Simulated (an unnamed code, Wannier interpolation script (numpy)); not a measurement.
# LuAs: Hall response under strain, part 2 of 2

How sensitive is the Hall response of LuAs to the lattice?

unnamed code; LDA, plane waves, spinors with spin–orbit coupling; Wannier interpolation.

So far. Step 7 (Berry-phase sums): The model follows the run's bands within 1.5 eV of the Fermi energy to 43 meV r.m.s. and 242 meV at worst, inside the 50 and 400 meV that were set as limits. Step 7 (Berry-phase sums): On the meshes from coarse to fine the spin Hall component z:xy at 300 K reads -258, -313 and -297 (hbar/e) S/cm. The last step changes it by about 5 %.

## 8. Self-consistent run, the unnamed code

Level of this step: LDA plane-wave DFT on spinors with spin-orbit coupling, PAW potentials (unnamed code).

The cell is changed (volume strain -0.060, counted from the unstrained cell), and the chain is run anew.

The cell differs from the one that the last finished run ended in (a 4.105 → 3.932 Å, b 4.105 → 3.932 Å, c 3.862 → 3.932 Å, α 61.9 → 60.0°, β 61.9 → 60.0°, γ 56.1 → 60.0°).

The input, input.yaml:

```yaml
crystal:
  lattice:
    - [0.0, 2.78025223, 2.78025223]
    - [2.78025223, 0.0, 2.78025223]
    - [2.78025223, 2.78025223, 0.0]
  atoms:
    - { symbol: Lu, position: [0.5, 0.5, 0.5] }
    - { symbol: As, position: [0.0, 0.0, 0.0] }
kpoints:
  mp_grid: { grid: [7, 7, 7] }
  band_path:
    path:
      - [0.0, 0.0, 0.0]
      - [0.5, 0.0, 0.5]
      - [0.625, 0.25, 0.625]
      - [0.375, 0.375, 0.75]
      - [0.0, 0.0, 0.0]
      - [0.5, 0.5, 0.5]
    npoints: 15
scf:
  occupations: { method: fermi_dirac, width: 0.05 }
  n_extra_bands: 20
  max_iter: 120
hamiltonian:
  xc: lda
magnetization:
  noncollinear: true
  spin_orbit: true
output:
  write_bands: true
  eigenvalues: true
checkpoint:
  write: ck
```

On the command line:

```sh
$ dft run input.yaml --threads 2 --pin off --max-ram 5120MiB --backend cpu --events-out ev --progress --plain --runs-dir out
```

Numbers of over 12 decimals in the logs are rounded to 6 here.

Output:

```text
[...]
Crystal: 2 atoms, lattice volume = 42.982 Å³
Basis set: ecut = 420 eV, 869 PW (Γ)
Bands: 60, of which v1, the nominal top of the filled ones, is band 40 counted from 1 (39 counted from 0)
Symmetry: 48 space group operations + 48 with time reversal
[...]
k-points: 20 of 343
Projection manifold: j_resolved (fully-relativistic pseudo-atomic orbitals)
[...]
k-point 0: bands = [... 36 lower, 15.1309, 15.1309, 15.1309, 15.1309, 15.5342, 15.5342, 15.5342, 15.5342, ... 16 higher]
  k-point 1: bands = [... 36 lower, 13.7538, 13.7538, 13.8782, 13.8782, 15.9833, 15.9833, 16.0642, 16.0642, ... 16 higher]
  k-point 2: bands = [... 36 lower, 12.6055, 12.6055, 12.6996, 12.6996, 16.5027, 16.5027, 17.0232, 17.0232, ... 16 higher]
  k-point 19: bands = [... 36 lower, 11.2345, 11.2345, 12.0454, 12.0454, 16.4696, 16.4696, 17.8242, 17.8242, ... 16 higher]
[key lines of the parts left out:]
SCF converged after 9 iterations
Magnetization: |M| = 0.0000 μB,  M = (+0.0000, +0.0000, +0.0000) μB
Free energy (F): -19286.177120 eV
Fermi energy:    14.087353 eV
```

Wall time 37 s (2 threads of Arm Neoverse N1, shared host); peak memory 0.53 GiB; 72 s of CPU time.

Read from the output:

```yaml
fermi_energy: 14.09 eV
```

The run, held to time reversal, converged; its Fermi energy lies at 14.09 eV on this program's zero.

## 9. Wannier functions

The Wannier step is made anew for this run.

Trial orbitals: Lu 6s, Lu 6p, Lu 5d, Lu 4f, As 4s and As 4p (40 spinor functions). The windows are counted from the Fermi energy of the run before: outer to 32.2 eV above it, frozen to 3.0 eV.

input.yaml, the sections that differ from step 8:

```yaml
kpoints:
  mp_grid: { grid: [7, 7, 7] }
checkpoint:
  read: ck
output:
  wannier:
    kmesh: [4, 4, 4]
    projections:
      - { species: Lu, l: s, shell: 6 }
      - { species: Lu, l: p, shell: 6 }
      - { species: Lu, l: d, shell: 5 }
      - { species: Lu, l: f, shell: 4 }
      - { species: As, l: s, shell: 4 }
      - { species: As, l: p, shell: 4 }
    seedname: w
    disentanglement:
      window: [2.16, 46.27]
      frozen_window: [2.16, 17.09]
      conv_tol: 1.0e-07
      mix: 1.0
    minimise: true
    conv_tol: 1.0e-05
    max_iter: 1500
    write_tb: true
# crystal, scf, hamiltonian, magnetization: as in step 8
```

Output:

```text
[...]
Crystal: 2 atoms, lattice volume = 42.982 Å³
Basis set: ecut = 420 eV, 869 PW (Γ)
Bands: 60, of which v1, the nominal top of the filled ones, is band 40 counted from 1 (39 counted from 0)
Symmetry: 48 space group operations + 48 with time reversal
[...]
k-points: 20 of 343
Projection manifold: j_resolved (fully-relativistic pseudo-atomic orbitals)
[...]
k-point 19: bands = [... 36 lower, 11.2345, 11.2345, 12.0454, 12.0454, 16.4696, 16.4696, 17.8242, 17.8242, ... 16 higher]
[...]
WARN: <dir> by an estimate from the overlaps, the levels of the selected subspace lie 0.020 eV from the frozen bands on average, midway between mesh points. Up to 0.02 eV counts as a good interpolation. More projections, another frozen window or a finer output.wannier.kmesh can bring them closer
[...]
[key lines of the parts left out:]
SCF converged after 2 iterations
Magnetization: |M| = 0.0000 μB,  M = (+0.0000, +0.0000, +0.0000) μB
Free energy (F): -19286.177120 eV
Fermi energy:    14.087356 eV
```

The job ended after 82 s (2 threads; peak memory 0.85 GiB; 2.5 min of CPU time).

Read from the output:

* gauge-invariant spread: 29.18 Å²
* total spread: 36.42 Å²
* line searches of the spread: 66
* subspace iterations: 48
* mean miss of frozen states between mesh points: 0.02015 eV

## 10. Interpolation on dense meshes

The script again builds its own model from the overlaps and sums it.

The input, berry.in:

```
seed = w
model = projections
fermi_energy = 14.08735
temperature = 300
threads = 2
electrons = 22
meshes = 20 20 20  44 44 44  64 64 64
reduce_mesh = true
outer_window = 2.16 46.25
frozen_window = 2.16 17.09
subspace_iterations = 15
spread_steps = 150
start = atomic
l_leaves_out = 2  # p shells of the metals
broadening = 0.1
bands_file = bands.tsv
path = 0 0 0  0.5 0 0.5  0.625 0.25 0.625  0.375 0.375 0.75  0 0 0  0.5 0.5 0.5
check_window = 1.5
```

On the command line:

```sh
$ python berry.py berry.in
```

Output:

```text
Wannier interpolation of Berry-phase quantities

 bands 94, functions 40, k-points 64 (4 4 4), neighbours 8
 states in the outer window: 70 to 74; frozen: 22 to 32
 subspace: Omega_I = 28.7261 A^2 after 15 iterations; least singular value of the projections 1.07e-01; spread descent 24 steps; share on the trial orbitals 0.9879
 total spread 49.9646 A^2
   n      centre (A)                     spread (A^2)
   1    2.7803    2.7803    2.7803     2.3646
   2    2.7803    2.7803    2.7803     2.3646
   3    2.7803    2.7803    2.7803     2.6039
   4    2.7803    2.7803    2.7803     2.6039
   5    2.7803    2.7803    2.7803     2.6039
   6    2.7803    2.7803    2.7803     2.6039
[...]
sums are averaged over 96 operations of the point group (48 with time reversal)
 Fermi level of the model for 22 electrons at 300 K: 14.1448 eV (+57 meV from the typed one)

 bands on the path within 1.5 eV of the Fermi level: miss against the run's own, r.m.s. 53.2 meV, largest 274 meV (536 levels)
 model ready after 21 s

 anomalous Hall conductivity at the Fermi level (S/cm)
   mesh            T = 0: yz          zx          xy    |  T: yz          zx          xy       seconds   points summed
   20   20   20          0.0         0.0         0.0  |         0.0         0.0         0.0      29.3      8000
   44   44   44          0.0         0.0         0.0  |         0.0         0.0         0.0      13.3      3584
   64   64   64          0.0         0.0         0.0  |         0.0         0.0         0.0      33.9      9280
 mesh 20 20 20: spin Hall z:xy x:yz y:zx       0.1       0.1       0.1; orbital    -244.2    -244.2    -244.2; Nernst   0.000   0.000   0.000
 mesh 44 44 44: spin Hall z:xy x:yz y:zx      -0.8      -0.8      -0.8; orbital    -247.7    -247.7    -247.7; Nernst   0.000   0.000   0.000
 mesh 64 64 64: spin Hall z:xy x:yz y:zx       0.7       0.7       0.7; orbital    -246.7    -246.7    -246.7; Nernst   0.000   0.000   0.000
 largest part removed by the averaging on the shifted mesh 20 20 20 (noise of model and mesh): ahc 0, shc 2, ohc 8

 at the Fermi level, T = 300 K: states below 22.000, density of states 0.244 /eV a cell
[...]
plasma energies xx yy zz (eV):    3.040    3.040    3.040
[...]
spin Hall conductivity ((hbar/e) S/cm); rows current, columns field
   x         0.0        0.0        0.0
             0.0        0.0        0.7
             0.0       -0.7        0.0
   y         0.0        0.0       -0.7
             0.0        0.0        0.0
             0.7        0.0        0.0
   z         0.0        0.7        0.0
            -0.7        0.0        0.0
             0.0        0.0        0.0
 orbital (atom-centred) Hall conductivity ((hbar/e) S/cm); rows current, columns field
   x         0.0        0.0        0.0
             0.0        0.0     -246.7
             0.0      246.7        0.0
   y         0.0        0.0      246.7
             0.0        0.0        0.0
          -246.7        0.0        0.0
   z         0.0     -246.7        0.0
           246.7        0.0        0.0
             0.0        0.0        0.0
[...]
done after 97 s
```

It took 98 s on 2 threads; peak memory 0.43 GiB; 3 min of CPU time.

The model misses the run's bands near the Fermi energy by more than 50 meV r.m.s. or 400 meV, so its sums are not taken as properties.

Numbers from this step:

- least singular value of the projections: 0.1067
- miss along the path near the Fermi energy, r.m.s.: 0.05316 eV
- miss along the path near the Fermi energy, largest: 0.2740 eV

## 11. Trends

| run | spin Hall conductivity ((hbar/e) S/cm) | miss along the path near the Fermi energy, r.m.s. (eV) | core-minutes |
| --- | --- | --- | --- |
| unstrained | 41 | 0.0455 | 7.3 |
| axial strain +0.080 | -297 | 0.0430 | 8.1 |

The runs together, line z:xy. Table of spin Hall conductivity, z:xy by shift of the Fermi energy, zero at the neutral filling; values in (hbar/e) S/cm:

| shift of the Fermi energy (eV) | unstrained | axial strain +0.080 |
| --- | --- | --- |
| -1.50 | 88.1 | 326 |
| -1.40 | 64 | 326 |
| -1.35 | 49.5 | 332 |
| -1.25 | 14.1 | 317 |
| -1.20 | -9.1 | 302 |
| -1.10 | -63.8 | 268 |
| -1.00 | -107 | 228 |
| -0.95 | -113 | 204 |
| -0.85 | -101 | 146 |
| -0.75 | -59.8 | 70.6 |
| -0.70 | -26 | 16.6 |
| -0.60 | 68.5 | -171 |
| -0.55 | 90.7 | -260 |
| -0.45 | 59.9 | -325 |
| -0.35 | 45.8 | -406 |
| -0.30 | 44.4 | -438 |
| -0.20 | 43.1 | -483 |
| -0.10 | 43.7 | -440 |
| -0.05 | 42 | -374 |
| 0.00 | 40.7 | -297 |
| 0.05 | 38.3 | -230 |
| 0.10 | 33.9 | -197 |
| 0.20 | 24.2 | -165 |
| 0.30 | 9.2 | -165 |
| 0.35 | 2.7 | -167 |
| 0.45 | -13.2 | -182 |
| 0.55 | -23.7 | -200 |
| 0.60 | -30.1 | -211 |
| 0.70 | -37.7 | -229 |
| 0.75 | -45.8 | -247 |
| 0.85 | -55.2 | -281 |
| 0.95 | -57.9 | -223 |
| 1.00 | -58.8 | -190 |
| 1.10 | -61 | -151 |
| 1.20 | -64.1 | -131 |
| 1.25 | -66 | -126 |
| 1.35 | -70.2 | -124 |
| 1.40 | -70.6 | -132 |
| 1.50 | -80.4 | -171 |

The three components z:xy, x:yz and y:zx, in (ħ/e) S/cm:

| run | z:xy | x:yz | y:zx |
| --- | --- | --- | --- |
| unstrained | 41 | 41 | 41 |
| axial strain +0.080 | -297 | 71 | 8 |

## 12. What came out

```
spin Hall conductivity z:xy, unstrained          : 41 (hbar/e) S/cm
spin Hall conductivity z:xy, axial strain +0.080 : -297 (hbar/e) S/cm
```

In words: The component that moves most, z:xy, spans -297 to 41 (ħ/e) S/cm over the 2 runs whose values stand. Atoms moved with the cell and were not relaxed. The key l_leaves_out is set in some of the runs alone, so the orbital Hall values in their logs rest on different operators. Some of the Wannier steps also ran the program's own minimisation, which adds to their cost and isn't used in the sums. Axial strain changes the main axis by the stated share at fixed volume. Only the intrinsic part is computed; wherever there are carriers, scattering adds side-jump and skew parts of either sign. The cell comes from a database of computed structures and need not be a phase that has been made.

[Logs and program files are shortened in this print: banners, set-up blocks, solver, clock and traceback lines can be left out without a mark of their own.]

[Logs are printed without paths, hosts, clocks, repeated set-up lines and the standing remarks that a program may print on its own settings, such as how far it seeks lower states.]

[Hosts, paths, dates, database ids (printed as entryN), source tags and the programs' standing remarks are cut or masked in the printed files.]

[Where a cell is said to come from a database of computed structures, the database is the Materials Project.]

[Lattice constants of own cells that a recipe calls measured were typed without a cited source.]
